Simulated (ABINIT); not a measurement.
**TlBr (Fm-3m): one start, several treatments of the self-energy**

How much does the gap of TlBr (Fm-3m) depend on the approximation to the self-energy?

Program: ABINIT 10.8.3. Level of theory: LDA and many-body steps on it, plane waves. Results are calculated unless marked as measured.

## (1) Set-up

The structure is cubic, space group Fm-3m (No. 225). Conventional cell: a = 6.684 Å, b = 6.684 Å, c = 6.684 Å, α = 90.00°, β = 90.00°, γ = 90.00°. Nearest to Tl lie 6 Br at 3.34 Å. Br has 6 Tl at 3.34 Å nearest. Farther neighbours and most contacts between anions are not listed.

Coordinates:

```cif
data_structure
_symmetry_space_group_name_H-M 'Fm-3m'
_symmetry_Int_Tables_number 225
_cell_length_a 6.6841
_cell_length_b 6.6841
_cell_length_c 6.6841
_cell_angle_alpha 90.000
_cell_angle_beta 90.000
_cell_angle_gamma 90.000
_cell_volume 298.62
loop_
_atom_site_label
_atom_site_type_symbol
_atom_site_symmetry_multiplicity
_atom_site_Wyckoff_symbol
_atom_site_fract_x
_atom_site_fract_y
_atom_site_fract_z
_atom_site_occupancy
Tl1 Tl 4 a 0.00000 0.00000 0.00000 1
Br1 Br 4 b 0.50000 0.00000 0.00000 1
```

The cell and positions are those that the Materials Project relaxed with its own functionals (PBE, PBE+U or r2SCAN), kept fixed. This is not the form that TlBr usually takes at ambient conditions. Spin-orbit coupling is left out unless a step names it.

## (2) Empty states on the mesh, 4×4×4 mesh, 121 bands

This step: ABINIT 10.8.3; DFT, LDA, plane waves, norm-conserving pseudopotentials.

The sums over transitions need many empty states on a uniform mesh; this step solves for them.

run.abi

```
acell 3*1.0 Angstrom
rprim 
  0.000000000000 3.342041763500 3.342041763500
  3.342041763500 -0.000000000000 3.342041763500
  3.342041763500 3.342041763500 0.000000000000
ntypat 2
znucl 81 35
natom 2
typat 1 2
xred 
  0.000000000000 0.000000000000 0.000000000000
  0.500000000000 0.500000000000 0.500000000000
pp_dirpath "pseudos"
pseudos "Tl.upf, Br.upf"
ecut 27
ngkpt 4 4 4
nshiftk 1
shiftk 0 0 0
kptopt 1
chksymbreak 0
irdden 1
istwfk *1
nband 121
prtvol 0
optdriver 6
gwr_task "HDIAGO"
paral_kgb 0
occopt 1
indata_prefix "in"
outdata_prefix "out"
tmpdata_prefix "tmp"
```

Launch:

```console
OMP_NUM_THREADS=1 mpirun -n 4 abinit run.abi > log
```

The log of the run:

```text
.Version 10.8.3 of ABINIT. v10.8.2 released Aug 2026.

 Symmetries : space group Fm -3 m (#225); Bravais cF (face-center cubic)
[... echo of the input left out ...]
== DATASET  1 ==================================================================
-   mpi_nproc: 4, omp_nthreads: 1 (-1 if OMP is not activated)

--- !DatasetInfo
iteration_state: {dtset: 1, }
dimensions: {natom: 2, nkpt: 8, mband: 121, nsppol: 1, nspinor: 1, nspden: 1, mpw: 3389, }
cutoff_energies: {ecut:  27.0, pawecutdg:  -1.0, }
[...]
Direct band gap semiconductor
 Fundamental gap:     1.960 (eV)
   VBM:     0.887 (eV) at k: [ 5.0000E-01,  0.0000E+00,  0.0000E+00]
   CBM:     2.847 (eV) at k: [ 5.0000E-01,  0.0000E+00,  0.0000E+00]
 Direct gap:         1.960 (eV) at k: [ 5.0000E-01,  0.0000E+00,  0.0000E+00]

== END DATASET(S) ==============================================================
================================================================================

 -outvars: echo values of variables after computation  --------
           etotal      0.0000000000E+00
            nband         121
             nkpt           8
          spgroup         225
 [... the other variables as echoed above ...]

 Calculation completed.
```

Elapsed: 67 s, on 4 MPI ranks of Arm Neoverse V1, shared host; peak memory 2.7 GiB.

Numbers from this step:

* gap: 1.960 eV
* k of the valence top: 0.5, 0, 0
* k of the conduction bottom: 0.5, 0, 0
* least direct gap: 1.960 eV
* k points computed: 8
* lowest point of the top converged band, above the valence top: 65.1444 eV

On this mesh the gap is 1.960 eV.

The density comes from a self-consistent run that is not shown.

## (3) Screening, 4×4×4 mesh, 113 bands, screening to 152.4 eV

The RPA dielectric matrix is built and inverted for each q.

This step: RPA screening on LDA, plane waves, norm-conserving pseudopotentials.

Changes to run.abi since step 2:

```diff
@@ -20,10 +20,11 @@
 chksymbreak 0
-irdden 1
 istwfk *1
-nband 121
-prtvol 0
-optdriver 6
-gwr_task "HDIAGO"
-paral_kgb 0
 occopt 1
+irdwfk 1
+optdriver 3
+nband 113
+ecuteps 5.6
+inclvkb 2
+awtr 1
+symchi 1
 indata_prefix "in"
```

The log of the run:

```text
.Version 10.8.3 of ABINIT. v10.8.2 released Aug 2026.

 Symmetries : space group Fm -3 m (#225); Bravais cF (face-center cubic)
[... echo of the input left out ...]
== DATASET  1 ==================================================================
-   mpi_nproc: 4, omp_nthreads: 1 (-1 if OMP is not activated)

--- !DatasetInfo
iteration_state: {dtset: 1, }
dimensions: {natom: 2, nkpt: 8, mband: 113, nsppol: 1, nspinor: 1, nspden: 1, mpw: 3389, }
cutoff_energies: {ecut:  27.0, pawecutdg:  -1.0, }
electrons: {nelect:   2.00000000E+01, charge:   0.00000000E+00, occopt:   1.00000000E+00, tsmear:   1.00000000E-02, }

 SCREENING: Calculation of the susceptibility and dielectric matrices

 Based on a program developped by R.W. Godby, V. Olevano, G. Onida, and L. Reining.
 Incorporated in ABINIT by V. Olevano, G.-M. Rignanese, and M. Torrent.
.Using double precision arithmetic ; gwpc =  8

[... cell and pseudopotentials left out ...]
--------------------------------------------------------------------------------

 ==== K-mesh for the wavefunctions ====
 Number of points in the irreducible wedge :     8
[... list of points left out ...]
 Together with 48 symmetry operations and time-reversal symmetry
 yields    64 points in the full Brillouin Zone.

 ==== Q-mesh for the screening function ====
 Number of points in the irreducible wedge :     8
[... list of points left out ...]
 Together with 48 symmetry operations and time-reversal symmetry
 yields    64 points in the full Brillouin Zone.

 setmesh: FFT mesh size selected  =    32x   32x   32
          total number of points  =        32768

 vcoul_init : cutoff-mode = AUXILIARY_FUNCTION
 q-points for optical limit:   1
     1)      0.000010    0.000020    0.000030

- screening: taking advantage of time-reversal symmetry
- Maximum band index for partially occupied states nbvw = 10
- Remaining bands to be divided among processors   nbcw = 103
- Number of bands treated by each node ~25

 Number of electrons calculated from density =   20.0000; Expected =   20.0000
 average of density, n =  0.039698
 r_s =    1.8185
 omega_plasma =   19.2194 [eV]

 calculating chi0 at frequencies [eV] :
  1    0.000000E+00    0.000000E+00
  2    0.000000E+00    1.921939E+01

--------------------------------------------------------------------------------
  q-point number  1        q = ( 0.000000, 0.000000, 0.000000) [r.l.u.]
--------------------------------------------------------------------------------
[... chi0 elements left out ...]
 For q-point:  0.000010 0.000020 0.000030
  dielectric constant =   5.1720
  dielectric constant without local fields =   6.2765

  Average fulfillment of the sum rule on Im[epsilon] for q-point    1 :     91.87  [%]
[... wings left out ...]
  q-point number  2        q = ( 0.250000, 0.000000, 0.000000) [r.l.u.]
--------------------------------------------------------------------------------
[... chi0 elements left out ...]
  Average fulfillment of the sum rule on Im[epsilon] for q-point    2 :    118.76  [%]

 [... 6 further q-points ...]
```

Elapsed: 38 s, on 4 MPI ranks; peak memory 1 GiB.

This step gave:

```
ε∞ with local fields, on this mesh, along the program's q direction : 5.172
the same without local fields                                       : 6.277
plasma frequency                                                    : 19.22 eV
plane waves in the screening matrix                                 : 331
```

Local fields lower ε∞ by 18 %.

## (4) G0W0, Godby-Needs plasmon pole

The self-energy is evaluated for the states that the input lists, and the levels follow from it, in one-shot runs by the linearised quasiparticle equation.

This step: G0W0 on LDA, plane waves, norm-conserving pseudopotentials.

Changes to run.abi since step 3:

```diff
@@ -23,8 +23,17 @@
 irdwfk 1
-optdriver 3
+optdriver 4
 nband 113
+gwcalctyp 0
+ecutsigx 27
+symsigma 1
+nkptgw 2
+kptgw 
+  0.5000000000 0.0000000000 0.0000000000
+  0.0000000000 0.0000000000 0.0000000000
+bdgw 
+  8 13
+  8 13
 ecuteps 5.6
-inclvkb 2
-awtr 1
-symchi 1
+irdscr 1
+ppmodel 1
 indata_prefix "in"
```

The log of the run:

```text
.Version 10.8.3 of ABINIT. v10.8.2 released Aug 2026.

 Symmetries : space group Fm -3 m (#225); Bravais cF (face-center cubic)
[... echo of the input left out ...]
== DATASET  1 ==================================================================
-   mpi_nproc: 4, omp_nthreads: 1 (-1 if OMP is not activated)

--- !DatasetInfo
iteration_state: {dtset: 1, }
dimensions: {natom: 2, nkpt: 8, mband: 113, nsppol: 1, nspinor: 1, nspden: 1, mpw: 3389, }
cutoff_energies: {ecut:  27.0, pawecutdg:  -1.0, }
electrons: {nelect:   2.00000000E+01, charge:   0.00000000E+00, occopt:   1.00000000E+00, tsmear:   1.00000000E-02, }

 SIGMA: Calculation of the GW corrections

 Based on a program developped by R.W. Godby, V. Olevano, G. Onida, and L. Reining.
 Incorporated in ABINIT by V. Olevano, G.-M. Rignanese, and M. Torrent.
.Using double precision arithmetic ; gwpc =  8

[... cell and pseudopotentials left out ...]
--------------------------------------------------------------------------------

 ==== K-mesh for the wavefunctions ====
 Number of points in the irreducible wedge :     8
[... list of points left out ...]
 Together with 48 symmetry operations and time-reversal symmetry
 yields    64 points in the full Brillouin Zone.

 ==== Q-mesh for screening function ====
 Number of points in the irreducible wedge :     8
[... list of points left out ...]
 Together with 48 symmetry operations and time-reversal symmetry
 yields    64 points in the full Brillouin Zone.

 vcoul_init : cutoff-mode = AUXILIARY_FUNCTION
 q-points for optical limit:   1
     1)      0.000010    0.000020    0.000030
 setmesh: FFT mesh size selected  =    45x   45x   45
          total number of points  =        91125

 Number of electrons calculated from density =   20.0000; Expected =   20.0000
 average of density, n =  0.039698
 r_s =    1.8185
 omega_plasma =   19.2194 [eV]

 === KS Band Gaps ===
  >>>> For spin  1
   Minimum direct gap =   1.9599 [eV], located at k-point      :   0.5000  0.0000  0.0000
   Fundamental gap    =   1.9599 [eV], Top of valence bands at :   0.5000  0.0000  0.0000
                                       Bottom of conduction at :   0.5000  0.0000  0.0000
 SIGMA fundamental parameters:
 PLASMON POLE MODEL  1
 number of plane-waves for SigmaX                 3383
 number of plane-waves for SigmaC and W            331
 number of plane-waves for wavefunctions          3383
 number of bands                                   113
 number of independent spin polarizations            1
 number of spinorial components                      1
 number of k-points in IBZ                           8
 number of q-points in IBZ                           8
 number of symmetry operations                      48
 number of k-points in BZ                           64
 number of q-points in BZ                           64
 number of frequencies for dSigma/dE                 9
 frequency step for dSigma/dE [eV]                0.25
 number of omega for Sigma on real axis              0
 max omega for Sigma on real axis  [eV]           0.00
 zcut for avoiding poles [eV]                     0.10

 EPSILON^-1 parameters (SCR file):
 dimension of the eps^-1 matrix on file            331
 dimension of the eps^-1 matrix used               331
 number of plane-waves for wavefunctions          3383
 number of bands                                   113
 number of q-points in IBZ                           8
 number of frequencies                               2
 number of real frequencies                          1
 number of imag frequencies                          1

 matrix elements of self-energy operator (all in [eV])

 Perturbative Calculation

--- !SelfEnergy_ee
iteration_state: {dtset: 1, }
kpoint     : [   0.500,    0.000,    0.000, ]
spin       : 1
KS_gap     :    1.960
QP_gap     :    3.320
Delta_QP_KS:    1.361
data: !SigmaeeData |
     Band     E0 <VxcDFT>   SigX SigC(E0)      Z dSigC/dE  Sig(E)    E-E0       E
        8  -0.517 -12.650 -16.233   2.488   0.776  -0.289 -13.500  -0.850  -1.367
        9  -0.517 -12.650 -16.233   2.488   0.776  -0.289 -13.500  -0.850  -1.367
       10   0.887 -13.283 -15.695   1.302   0.792  -0.263 -14.161  -0.878   0.009
       11   2.847  -8.207  -4.925  -2.696   0.824  -0.214  -7.724   0.482   3.329
       12   4.904  -9.237  -5.683  -2.815   0.817  -0.225  -8.634   0.603   5.507
       13   4.904  -9.237  -5.683  -2.815   0.817  -0.225  -8.634   0.603   5.507

--- !SelfEnergy_ee
iteration_state: {dtset: 1, }
kpoint     : [   0.000,    0.000,    0.000, ]
spin       : 1
KS_gap     :    7.607
QP_gap     :    9.211
Delta_QP_KS:    1.604
data: !SigmaeeData |
     Band     E0 <VxcDFT>   SigX SigC(E0)      Z dSigC/dE  Sig(E)    E-E0       E
[...]
11   6.931 -10.130  -6.056  -3.236   0.801  -0.248  -9.459   0.671   7.602
       12   6.931 -10.130  -6.056  -3.236   0.801  -0.248  -9.459   0.671   7.602
       13   6.931 -10.130  -6.056  -3.236   0.801  -0.248  -9.459   0.671   7.602

== END DATASET(S) ==============================================================
================================================================================

 -outvars: echo values of variables after computation  --------
           etotal      0.0000000000E+00
            nband         113
             nkpt           8
          spgroup         225
 [... the other variables as echoed above ...]

 Calculation completed.
```

The job ended after 22 s (4 MPI ranks; peak memory 1.1 GiB; 89 s of CPU time).

Numbers from this step:

| Item | Value |
| --- | --- |
| G0W0 gap on the points computed | 3.320 eV |
| starting gap on the mesh | 1.960 eV |
| k of the valence top | 0.5, 0, 0 |
| k of the conduction bottom | 0.5, 0, 0 |
| Z at the valence top | 0.792 |
| Z at the conduction bottom | 0.824 |
| least direct G0W0 gap on the computed points | 3.320 eV |

The gap on the mesh goes from 1.96 eV to 3.32 eV, a correction of +1.36 eV.

## (5) G0W0, Hybertsen-Louie plasmon pole

Changes to run.abi since step 4:

```diff
@@ -37,3 +37,3 @@
 irdscr 1
-ppmodel 1
+ppmodel 2
 indata_prefix "in"
```

The log of the run:

```text
.Version 10.8.3 of ABINIT. v10.8.2 released Aug 2026.

 Symmetries : space group Fm -3 m (#225); Bravais cF (face-center cubic)
[... echo of the input left out ...]
== DATASET  1 ==================================================================
-   mpi_nproc: 4, omp_nthreads: 1 (-1 if OMP is not activated)

--- !DatasetInfo
iteration_state: {dtset: 1, }
dimensions: {natom: 2, nkpt: 8, mband: 113, nsppol: 1, nspinor: 1, nspden: 1, mpw: 3389, }
cutoff_energies: {ecut:  27.0, pawecutdg:  -1.0, }
electrons: {nelect:   2.00000000E+01, charge:   0.00000000E+00, occopt:   1.00000000E+00, tsmear:   1.00000000E-02, }

 SIGMA: Calculation of the GW corrections

 Based on a program developped by R.W. Godby, V. Olevano, G. Onida, and L. Reining.
 Incorporated in ABINIT by V. Olevano, G.-M. Rignanese, and M. Torrent.
.Using double precision arithmetic ; gwpc =  8

[... cell and pseudopotentials left out ...]
--------------------------------------------------------------------------------

 ==== K-mesh for the wavefunctions ====
 Number of points in the irreducible wedge :     8
[... list of points left out ...]
 Together with 48 symmetry operations and time-reversal symmetry
 yields    64 points in the full Brillouin Zone.

 ==== Q-mesh for screening function ====
 Number of points in the irreducible wedge :     8
[... list of points left out ...]
 Together with 48 symmetry operations and time-reversal symmetry
 yields    64 points in the full Brillouin Zone.

 vcoul_init : cutoff-mode = AUXILIARY_FUNCTION
 q-points for optical limit:   1
     1)      0.000010    0.000020    0.000030
 setmesh: FFT mesh size selected  =    45x   45x   45
          total number of points  =        91125

 Number of electrons calculated from density =   20.0000; Expected =   20.0000
[...]
number of omega for Sigma on real axis              0
 max omega for Sigma on real axis  [eV]           0.00
 zcut for avoiding poles [eV]                     0.10

 EPSILON^-1 parameters (SCR file):
 dimension of the eps^-1 matrix on file            331
 dimension of the eps^-1 matrix used               331
 number of plane-waves for wavefunctions          3383
 number of bands                                   113
 number of q-points in IBZ                           8
 number of frequencies                               2
 number of real frequencies                          1
 number of imag frequencies                          1

 matrix elements of self-energy operator (all in [eV])

 Perturbative Calculation

--- !SelfEnergy_ee
iteration_state: {dtset: 1, }
kpoint     : [   0.500,    0.000,    0.000, ]
spin       : 1
KS_gap     :    1.960
QP_gap     :    3.392
Delta_QP_KS:    1.432
data: !SigmaeeData |
     Band     E0 <VxcDFT>   SigX SigC(E0)      Z dSigC/dE  Sig(E)    E-E0       E
        8  -0.517 -12.650 -16.233   2.130   0.825  -0.213 -13.848  -1.199  -1.715
        9  -0.517 -12.650 -16.233   2.130   0.825  -0.213 -13.848  -1.199  -1.715
       10   0.887 -13.283 -15.695   1.053   0.832  -0.201 -14.415  -1.131  -0.245
[...]
--- !SelfEnergy_ee
iteration_state: {dtset: 1, }
kpoint     : [   0.000,    0.000,    0.000, ]
spin       : 1
KS_gap     :    7.607
QP_gap     :    9.455
Delta_QP_KS:    1.848
data: !SigmaeeData |
     Band     E0 <VxcDFT>   SigX SigC(E0)      Z dSigC/dE  Sig(E)    E-E0       E
[...]
12   6.931 -10.130  -6.056  -3.417   0.840  -0.191  -9.579   0.551   7.482
       13   6.931 -10.130  -6.056  -3.417   0.840  -0.191  -9.579   0.551   7.482

== END DATASET(S) ==============================================================
================================================================================

 -outvars: echo values of variables after computation  --------
           etotal      0.0000000000E+00
            nband         113
             nkpt           8
          spgroup         225
 [... the other variables as echoed above ...]

 Calculation completed.
```

It took 22 s on 4 MPI ranks; peak memory 1.1 GiB.

This step gave:

| Property | Result |
| --- | --- |
| G0W0 gap on the points computed | 3.393 eV |
| starting gap on the mesh | 1.960 eV |
| k of the valence top | 0.5, 0, 0 |
| k of the conduction bottom | 0.5, 0, 0 |
| Z at the valence top | 0.832 |
| Z at the conduction bottom | 0.856 |
| least direct G0W0 gap on the computed points | 3.393 eV |

Against G0W0 in ABINIT (4×4×4 mesh, 113 bands, screening to 152.4 eV, Godby-Needs plasmon pole), the gap moves by +0.073 eV.

## (6) G0W0, von der Linden-Horsch plasmon pole

Changes to run.abi since step 5:

```diff
@@ -37,3 +37,3 @@
 irdscr 1
-ppmodel 2
+ppmodel 3
 indata_prefix "in"
```

The log of the run:

```text
.Version 10.8.3 of ABINIT. v10.8.2 released Aug 2026.

 Symmetries : space group Fm -3 m (#225); Bravais cF (face-center cubic)
[... echo of the input left out ...]
== DATASET  1 ==================================================================
-   mpi_nproc: 4, omp_nthreads: 1 (-1 if OMP is not activated)

--- !DatasetInfo
iteration_state: {dtset: 1, }
dimensions: {natom: 2, nkpt: 8, mband: 113, nsppol: 1, nspinor: 1, nspden: 1, mpw: 3389, }
cutoff_energies: {ecut:  27.0, pawecutdg:  -1.0, }
[...]
Band     E0 <VxcDFT>   SigX SigC(E0)      Z dSigC/dE  Sig(E)    E-E0       E
[...]
12   6.931 -10.130  -6.056  -3.433   0.872  -0.147  -9.571   0.559   7.490
       13   6.931 -10.130  -6.056  -3.433   0.872  -0.147  -9.571   0.559   7.490

== END DATASET(S) ==============================================================
================================================================================

 -outvars: echo values of variables after computation  --------
           etotal      0.0000000000E+00
            nband         113
             nkpt           8
          spgroup         225
 [... the other variables as echoed above ...]

 Calculation completed.
```

The job ended after 9.6 s (4 MPI ranks; peak memory 1 GiB).

Numbers from this step:

```yaml
g0w0_gap_on_the_points_computed: 3.381 eV
starting_gap_on_the_mesh: 1.960 eV
k_of_the_valence_top: 0.5, 0, 0
k_of_the_conduction_bottom: 0.5, 0, 0
least_direct_g0w0_gap_on_the_computed_points: 3.381 eV
```

Against G0W0 in ABINIT (4×4×4 mesh, 113 bands, screening to 152.4 eV, Godby-Needs plasmon pole), the gap moves by +0.061 eV.

(Part 1 of 2 ends here.)

[Paths, hosts, dates, memory and timing lines, banners, echoed tables and standing remarks are left out of the program output.]

[Logs are printed without paths, hosts, clocks, repeated set-up lines and the standing remarks that a program may print on its own settings, such as how far it seeks lower states.]

[Runs of the session that timed out or met a known fault of the program may be left out.]

[Hosts, paths, dates, database ids (printed as entryN), source tags and the programs' standing remarks are cut or masked in the printed files.]

[G0W0 gaps are taken among the corrected bands and points alone; a level outside them can change the order at an edge.]

[Where the unnamed code stands beside ABINIT at settings called matched, ABINIT's density can come from a denser mesh and the files from another edition; pairs whose starting gaps differed by over 0.03 eV were left out, so agreement reads better than it is.]
